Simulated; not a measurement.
# Bilayer TaSeS: surface electronic structure, part 4 of 5

How far below the vacuum do the levels of bilayer TaSeS lie, and where along the normal do they sit? Spin–orbit coupling is left out of the bands unless a step names it.

DFT, LDA, plane-wave PAW, default files, scalar-relativistic.

So far, work function, upper face (eV): step 3 (relaxing the atoms) 5.32; step 4 (bands by layer) 5.32.

**5. Core levels by total-energy differences**

System of this step: TaSeS. The cell holds 24 atoms: 8 S, 8 Ta and 8 Se. Its edges and angles: a = 6.867 Å, b = 6.867 Å, c = 24.610 Å, α = 90.0°, β = 90.0°, γ = 120.0°. It derives from TaSeS. How the cell was made: sheets cut from a layered crystal; 2 sheets. Regions: L1, 4 atoms (4 S); L2, 4 atoms (4 Ta); L3, 4 atoms (4 Se); rest, 12 atoms (4 S, 4 Ta and 4 Se). Vacuum lies along c.

XPS shifts tell sites apart. Each chosen atom gets a core hole in a self-consistent pass of its own, in a cell repeated 2×2×1 to part the hole from its images.

Input file input.yaml:

```yaml
crystal:
  lattice:
    - [6.8666555365, 0.0, 0.0]
    - [-3.4333277682, 5.9466981336, 0.0]
    - [0.0, 0.0, 24.6100817206]
  atoms:
    - { symbol: S, position: [0.1666666667, 0.3333333333, 0.6754766388] }
    - { symbol: S, position: [0.1666666667, 0.8333333333, 0.6754766388] }
    - { symbol: S, position: [0.6666666667, 0.3333333333, 0.6754766388] }
    - { symbol: S, position: [0.6666666667, 0.8333333333, 0.6754766388] }
    - { symbol: Ta, position: [0.0, 0.0, 0.6168000412] }
    - { symbol: Ta, position: [0.0, 0.5, 0.6168000412] }
    - { symbol: Ta, position: [0.5, 0.0, 0.6168000412] }
    - { symbol: Ta, position: [0.5, 0.5, 0.6168000412] }
    - { symbol: Se, position: [0.3333333333, 0.1666666667, 0.5502073158] }
    - { symbol: Se, position: [0.3333333333, 0.6666666667, 0.5502073158] }
    - { symbol: Se, position: [0.8333333333, 0.1666666667, 0.5502073158] }
    - { symbol: Se, position: [0.8333333333, 0.6666666667, 0.5502073158] }
    - { symbol: S, position: [0.1666666667, 0.3333333333, 0.4499330614] }
    - { symbol: S, position: [0.1666666667, 0.8333333333, 0.4499330614] }
    - { symbol: S, position: [0.6666666667, 0.3333333333, 0.4499330614] }
    - { symbol: S, position: [0.6666666667, 0.8333333333, 0.4499330614] }
    - { symbol: Ta, position: [0.0, 0.0, 0.3913539071] }
    - { symbol: Ta, position: [0.0, 0.5, 0.3913539071] }
    - { symbol: Ta, position: [0.5, 0.0, 0.3913539071] }
    - { symbol: Ta, position: [0.5, 0.5, 0.3913539071] }
    - { symbol: Se, position: [0.3333333333, 0.1666666667, 0.3244964117] }
    - { symbol: Se, position: [0.3333333333, 0.6666666667, 0.3244964117] }
    - { symbol: Se, position: [0.8333333333, 0.1666666667, 0.3244964117] }
    - { symbol: Se, position: [0.8333333333, 0.6666666667, 0.3244964117] }
kpoints:
  mp_grid: { grid: [6, 6, 1] }
scf:
  occupations: { method: fermi_dirac, width: 0.05 }
  n_extra_bands: 8
hamiltonian:
  xc: lda
  pseudopotentials: { kind: paw }
output:
  forces: true
  write_potential: true
  volumetric_format: []
  core_levels:
    shells: { Se: "3d", Ta: "4f", S: "2p" }
    counted_from: fermi_level
    add_spin: false
efield:
  axis: 3
  dipole_correction: true
```

Run with:

```console
> dft run input.yaml --threads 4 --pin off --max-ram 12288MiB --backend cpu --events-out ev --progress --plain --runs-dir out
```

Numbers of over 12 decimals in the logs are rounded to 6 here.

Output:

```text
[...]
Crystal: 24 atoms, lattice volume = 1004.926 Å³
Basis set: ecut = 420 eV, 19655 PW (Γ)
Bands: 148, of which v1, the nominal top of the filled ones, is band 140 counted from 1 (139 counted from 0)
Symmetry: 24 space group operations
[...]
k-points: 7 of 36 (time reversal used)
[...]
SCF iter   1: F=—  HF=-127505.344533 eV  |F-HF|=—  |Δ(HF+E_count)|=         —  Δρ=5.72e-3  dr2=4.28e0  ethr=1.77e-3  p=-0.163 e·Å  D=-2.94e-2 V/Å  ΔV_dip=0.72 eV  dr2_dipole=1.78e0  V_vac-E_F(+/−)=5.87/5.15 eV  ⟨swp⟩=7.0  Hψ=4093  notcnv=0
[...]
SCF iter   8: F=-127505.186233 eV  HF=-127505.186233 eV  |F-HF|=1.46e-10  |Δ(HF+E_count)|=   1.51e-7  Δρ=1.42e-6  dr2=2.43e-8  ethr=3.57e-11  p=-0.079 e·Å  D=-1.42e-2 V/Å  ΔV_dip=0.35 eV  dr2_dipole=7.12e-13  V_vac-E_F(+/−)=5.32/4.97 eV  ⟨swp⟩=12.7  Hψ=8700  notcnv=0
SCF 1 converged in 8 iterations: F = -127505.186233 eV  dr2 = 2.43e-8
[...]
── core hole 1/6: 2p of S 0 ──
── 2p of S 0: 161.561 eV over the cell without the hole, in 10 iterations ──
── core hole 2/6: 4f of Ta 4 ──
── 4f of Ta 4: 24.260 eV over the cell without the hole, in 10 iterations ──
── core hole 3/6: 3d of Se 8 ──
── 3d of Se 8: 54.032 eV over the cell without the hole, in 10 iterations ──
── core hole 4/6: 2p of S 12 ──
── 2p of S 12: 161.713 eV over the cell without the hole, in 10 iterations ──
── core hole 5/6: 4f of Ta 16 ──
── 4f of Ta 16: 24.224 eV over the cell without the hole, in 10 iterations ──
── core hole 6/6: 3d of Se 20 ──
── 3d of Se 20: 53.965 eV over the cell without the hole, in 10 iterations ──
SCF converged after 8 iterations
Free energy (F): -127505.186233 eV
[...]
Internal energy: -127505.066544 eV  (E = F + TS)
E sigma→0 (E₀):  -127505.126388 eV
Entropy (-TS):   -0.119689 eV (-4.987 meV/atom)
Fermi energy:    2.753960 eV
Dipole field:    D = -0.014155 V/Å  (p = -0.078611 e·Å, saw-weighted, corrected)
Work function:   Φ+ = 5.3223 eV   Φ− = 4.9740 eV
[...]
--- Forces (eV/Å), atoms counted from 1 ---
  atom   1  S     -0.00000000    -0.00000000     0.11135892
  atom   2  S     -0.00000000    -0.00000000     0.11135892
  atom   3  S     -0.00000000    -0.00000000     0.11135892
  atom   4  S     -0.00000000    -0.00000000     0.11135892
  atom   5  Ta     0.00000000     0.00000000     0.10242355
  atom   6  Ta     0.00000000     0.00000000     0.10242355
  atom   7  Ta     0.00000000    -0.00000000     0.10242355
  atom   8  Ta     0.00000000     0.00000000     0.10242355
  atom   9  Se     0.00000000     0.00000000     0.04415549
  atom  10  Se     0.00000000     0.00000000     0.04415549
  atom  11  Se     0.00000000     0.00000000     0.04415549
  atom  12  Se     0.00000000     0.00000000     0.04415549
  atom  13  S      0.00000000     0.00000000    -0.04175684
  atom  14  S      0.00000000     0.00000000    -0.04175684
  atom  15  S      0.00000000     0.00000000    -0.04175684
  atom  16  S      0.00000000     0.00000000    -0.04175684
  atom  17  Ta     0.00000000     0.00000000    -0.08681963
  atom  18  Ta     0.00000000     0.00000000    -0.08681963
  atom  19  Ta     0.00000000     0.00000000    -0.08681963
  atom  20  Ta     0.00000000     0.00000000    -0.08681963
  atom  21  Se     0.00000000     0.00000000    -0.12929989
  atom  22  Se     0.00000000     0.00000000    -0.12929989
  atom  23  Se    -0.00000000     0.00000000    -0.12929989
  atom  24  Se    -0.00000000     0.00000000    -0.12929989
  max |Σ_I F_I| component: 2.46e-4 eV/Å
--- Band table (eV; the first three rows and the last of 7) ---
  k-point 0: bands = [... 136 lower, 1.9015, 1.9015, 2.2001, 2.2001, 2.4258, 2.4258, 2.7706, 2.7706, ... 4 higher]
  k-point 1: bands = [... 136 lower, 1.9218, 1.9556, 2.1744, 2.1744, 2.4614, 2.4614, 2.8719, 2.9101, ... 4 higher]
  k-point 2: bands = [... 136 lower, 1.8988, 2.1071, 2.6141, 2.7126, 2.7791, 2.7791, 3.1689, 3.1689, ... 4 higher]
  k-point 6: bands = [... 136 lower, 2.8715, 2.8715, 2.8715, 3.0863, 3.0863, 3.0863, 3.5886, 3.5886, ... 4 higher]
--- Core levels from the Fermi level (as output.core_levels.counted_from types it; a hole's nearest image at 6.9 Å) ---
  the holes have no spin, as output.core_levels.add_spin types it
  atom         alike  shell      binding/eV   shift/eV difference/eV images/eV   SCF
  S 0              4     2p         161.561     +0.000       161.561         –    10
  Ta 4             4     4f          24.260     +0.000        24.260         –    10
  Se 8             4     3d          54.032     +0.000        54.032         –    10
  S 12             4     2p         161.713     +0.152       161.713         –    10
  Ta 16            4     4f          24.224     -0.036        24.224         –    10
  Se 20            4     3d          53.965     -0.067        53.965         –    10
  the dataset of S with a 2p hole: scattering error 0.001 eV (0.001 eV in the local channel); free atom: scalar-relativistic, large and small components
  the two lines of S's 2p: 2p1/2 +0.804 eV and 2p3/2 -0.402 eV off its levels, 1 : 2 in strength
  the dataset of Ta with a 4f hole: scattering error 0.245 eV; outside its bounds: its channels together can move a line by 0.249 eV; free atom: scalar-relativistic, large and small components
  the two lines of Ta's 4f: 4f5/2 +1.080 eV and 4f7/2 -0.810 eV off its levels, 3 : 4 in strength
  the dataset of Se with a 3d hole: scattering error 0.004 eV; free atom: scalar-relativistic, large and small components
  the two lines of Se's 3d: 3d3/2 +0.507 eV and 3d5/2 -0.338 eV off its levels, 2 : 3 in strength
```

The job ended after 3 min (4 threads of Intel Xeon Platinum 8375C at 2.90GHz (Ice Lake), shared host; peak memory 3.5 GiB; 12 min of CPU time).

Numbers from this step:

| Property | Result |
| --- | --- |
| free energy | -127505.1862 eV |
| energy at zero smearing | -127505.1264 eV |
| smearing term TS | 0.1197 eV |
| symmetry operations | 24 |

Levels are total-energy differences with one electron taken from the core. The electron goes to the Fermi level, so the difference is a binding energy from E_F. The hole's nearest image is 6.9 Å away, and the holes carry no spin, so absolute levels are rough.

```
atom        region  shell  level (eV)  shift (eV)  potential at nucleus, shift (V)     j lines (eV)                 doubts
  S1       layer 1     2p      161.56       -0.15                            -0.20  162.37 / 161.16                      -
 Ta5       layer 2     4f       24.26       +0.04                            +0.02    25.34 / 23.45  dataset error 0.25 eV
 Se9       layer 3     3d       54.03       +0.07                            +0.08    54.54 / 53.69                      -
 S13  other layers     2p      161.71       +0.00                            +0.00  162.52 / 161.31                      -
Ta17  other layers     4f       24.22       +0.00                            +0.00    25.30 / 23.41  dataset error 0.25 eV
Se21  other layers     3d       53.97       +0.00                            +0.00    54.47 / 53.63                      -
```

Levels of p, d and f shells are means over their two j lines, weighted by degeneracy; the splitting comes from the atom's own solve. Shifts count from the last listed atom of each element. A higher potential at the nucleus binds core electrons more tightly, so that column is a rough initial-state shift.

The S 2p lines of the listed atoms alone (other atoms of the cell aren't counted), as Gaussians 0.8 eV wide, no depth weighting. Intensity against S 2p level; read off at these points:

S 2p level (eV), intensity (%) and a bar:
```
   159.80          0 
   160.00          0 
   160.20          1 
   160.40          6 ##
   160.60         19 ######
   160.80         46 ##############
   161.00         80 ########################
   161.20         99 ##############################
   161.23        100 ##############################
   161.40         90 ###########################
   161.60         60 ##################
   161.80         36 ###########
   162.00         31 #########
   162.20         41 ############
   162.40         50 ###############
   162.43         50 ###############
   162.60         45 ##############
   162.80         29 #########
   163.00         14 ####
   163.20          5 #
   163.40          1 
   163.60          0 
   163.80          0 
   164.00          0
```

The Ta 4f lines of the listed atoms alone (other atoms of the cell aren't counted), as Gaussians 0.3 eV wide, no depth weighting. Table of intensity by Ta 4f level; read off at these points:

| Ta 4f level (eV) | intensity (%) |
| --- | --- |
| 22.80 | 5.7e-4 |
| 22.90 | 0.0196 |
| 23.00 | 0.363 |
| 23.10 | 3.63 |
| 23.20 | 19.8 |
| 23.30 | 59.1 |
| 23.40 | 97.0 |
| 23.44 | 99.9 |
| 23.50 | 87.1 |
| 23.60 | 42.8 |
| 23.70 | 11.6 |
| 23.80 | 1.72 |
| 23.90 | 0.139 |
| 24.00 | 0.00604 |
| 24.10 | 1.4e-4 |
| 24.20 | 0 |
| 24.30 | 0 |
| 24.40 | 0 |
| 24.50 | 0 |
| 24.60 | 0 |
| 24.70 | 6.6e-4 |
| 24.80 | 0.0201 |
| 24.90 | 0.351 |
| 25.00 | 3.33 |
| 25.10 | 17.1 |
| 25.20 | 48.0 |
| 25.30 | 73.9 |
| 25.31 | 74.6 |
| 25.40 | 62.4 |
| 25.50 | 28.8 |
| 25.60 | 7.29 |
| 25.70 | 1.02 |
| 25.80 | 0.0777 |
| 25.90 | 0.00322 |

The Se 3d lines of the listed atoms alone (other atoms of the cell aren't counted), as Gaussians 0.3 eV wide, no depth weighting. The intensity by Se 3d level; read off at these points:

```csv
Se 3d level (eV),intensity (%)
53.00,3.1e-4
53.10,0.0112
53.20,0.219
53.30,2.37
53.40,14.2
53.50,47.6
53.60,90.0
53.67,99.7
53.70,95.7
53.80,57.4
53.90,19.4
54.00,3.71
54.10,0.978
54.20,4.62
54.30,19.9
54.40,48.6
54.50,66.7
54.60,51.5
54.70,22.5
54.80,5.50
54.90,0.751
55.00,0.0569
55.10,0.00237
```

**6. A slab without images along the normal**

System of this step: TaSeS. The cell holds 6 atoms: 2 S, 2 Ta and 2 Se. Cell: a = 3.433 Å, b = 3.433 Å, c = 24.610 Å, α = 90.0°, β = 90.0°, γ = 120.0°. It derives from TaSeS. How the cell was made: sheets cut from a layered crystal; 2 sheets. Regions: L1, 1 atom (1 S); L2, 1 atom (1 Ta); L3, 1 atom (1 Se); rest, 3 atoms (1 S, 1 Ta and 1 Se). Vacuum lies along c.

Cutting the Coulomb interaction along the normal removes the images by another route.

Input file input.yaml:

```yaml
crystal:
  lattice:
    - [3.4333277682, 0.0, 0.0]
    - [-1.7166638841, 2.9733490668, 0.0]
    - [0.0, 0.0, 24.6100817206]
  atoms:
    - { symbol: S, position: [0.3333333333, 0.6666666667, 0.6754766388] }
    - { symbol: Ta, position: [0.0, 0.0, 0.6168000412] }
    - { symbol: Se, position: [0.6666666667, 0.3333333333, 0.5502073158] }
    - { symbol: S, position: [0.3333333333, 0.6666666667, 0.4499330614] }
    - { symbol: Ta, position: [0.0, 0.0, 0.3913539071] }
    - { symbol: Se, position: [0.6666666667, 0.3333333333, 0.3244964117] }
  periodic: [true, true, false]
kpoints:
  mp_grid: { grid: [12, 12, 1] }
scf:
  occupations: { method: fermi_dirac, width: 0.05 }
  n_extra_bands: 8
hamiltonian:
  xc: lda
  pseudopotentials: { kind: paw }
output:
  forces: true
  write_potential: true
  volumetric_format: []
  dos:
    projected: true
    de: 0.05
    e_range: [-30, 12]
    method: { smearing: { sigma: 0.15, scheme: gaussian } }
```

Output:

```text
Warning: crystal.periodic: the lattice vector that does not repeat stood 0.000° off the slab's normal, 24.610 Å along it as the deck builds it. The run solves the slab on a vector along the normal, 41.075 Å long, with every atom where it was (on the deck's vector they left 15.97 Å outside them, and the widest stretch free of ions among them is 2.47 Å). A fractional position that the run reports is one of the run's ce [...]
crystal.periodic: the lattice vector that does not repeat stood 0.000° off the slab's normal, 24.610 Å along it as the deck builds it. The run solves the slab on a vector along the normal, 41.075 Å long, with every atom where it was (on the deck's vector they left 15.97 Å outside them, and the widest stretch free of ions among them is 2.47 Å). A fractional position that the run reports is one of the run's cell, which [...]
[...]
Crystal: 6 atoms, lattice volume = 419.316 Å³
Basis set: ecut = 420 eV, 8165 PW (Γ)
Bands: 43, of which v1, the nominal top of the filled ones, is band 35 counted from 1 (34 counted from 0)
Symmetry: 6 space group operations
[...]
k-points: 19 of 144 (time reversal used)
[...]
SCF iter   1: F=—  HF=-31876.331109 eV  |F-HF|=—  |Δ(HF+E_count)|=         —  Δρ=4.44e-3  dr2=1.52e0  ethr=1.77e-3  ⟨swp⟩=13.4  Hψ=4943  notcnv=0  defer=12
[...]
SCF iter   8: F=-31876.296568 eV  HF=-31876.296568 eV  |F-HF|=5.06e-9  |Δ(HF+E_count)|=   4.89e-8  Δρ=1.17e-6  dr2=1.19e-8  ethr=1.43e-10  ⟨swp⟩=25.7  Hψ=8834  notcnv=0
SCF 1 converged in 8 iterations: F = -31876.296568 eV  dr2 = 1.19e-8
[...]
SCF converged after 8 iterations
Free energy (F): -31876.296568 eV
[...]
Internal energy: -31876.266646 eV  (E = F + TS)
E sigma→0 (E₀):  -31876.281607 eV
Entropy (-TS):   -0.029922 eV (-4.987 meV/atom)
Fermi energy:    -5.148067 eV
[...]
--- Forces (eV/Å), atoms counted from 1 ---
  atom   1  S      0.00000000    -0.00000000     0.11148434
  atom   2  Ta     0.00000000    -0.00000000     0.10239479
  atom   3  Se     0.00000000     0.00000000     0.04389720
  atom   4  S      0.00000000     0.00000000    -0.04177252
  atom   5  Ta    -0.00000000    -0.00000000    -0.08694520
  atom   6  Se     0.00000000     0.00000000    -0.12928236
  max |Σ_I F_I| component: 2.24e-4 eV/Å
--- Band table (eV; the first three rows and the last of 19) ---
  k-point 0: bands = [... 31 lower, -5.7020, -5.4763, -5.4763, -5.1314, -5.1314, -5.0942, -5.0942, -4.7906, ... 4 higher]
  k-point 1: bands = [... 31 lower, -6.3849, -6.1953, -5.9803, -5.0301, -4.9919, -4.6236, -4.5616, -4.4440, ... 4 higher]
  k-point 2: bands = [... 31 lower, -6.7418, -6.5169, -6.5134, -5.2880, -5.1894, -4.0703, -4.0446, -3.9594, ... 4 higher]
  k-point 18: bands = [... 31 lower, -8.4538, -8.4185, -8.2158, -4.0202, -3.9821, -3.8430, -3.8084, -3.4118, ... 4 higher]
  the weakly bound empty levels are not read free of the cell's end (no_gap_told)
```

It took 8.1 s on 4 threads; peak memory 0.92 GiB.

Numbers from this step:

```yaml
free_energy: -31876.2966 eV
energy_at_zero_smearing: -31876.2816 eV
smearing_term_ts: 0.02992 eV
fermi_energy: -5.148 eV
symmetry_operations: 6
```

(Part 4 of 5 ends here.)

[Logs are printed without paths, hosts, clocks, repeated set-up lines and the standing remarks that a program may print on its own settings, such as how far it seeks lower states.]

[Hosts, paths, dates, database ids (printed as entryN), source tags and the programs' standing remarks are cut or masked in the printed files.]

[Maps of the electrostatic potential energy from the program leave out the sawtooth potential of an applied field or a dipole correction, so their vacuum need not be flat; work functions include it.]
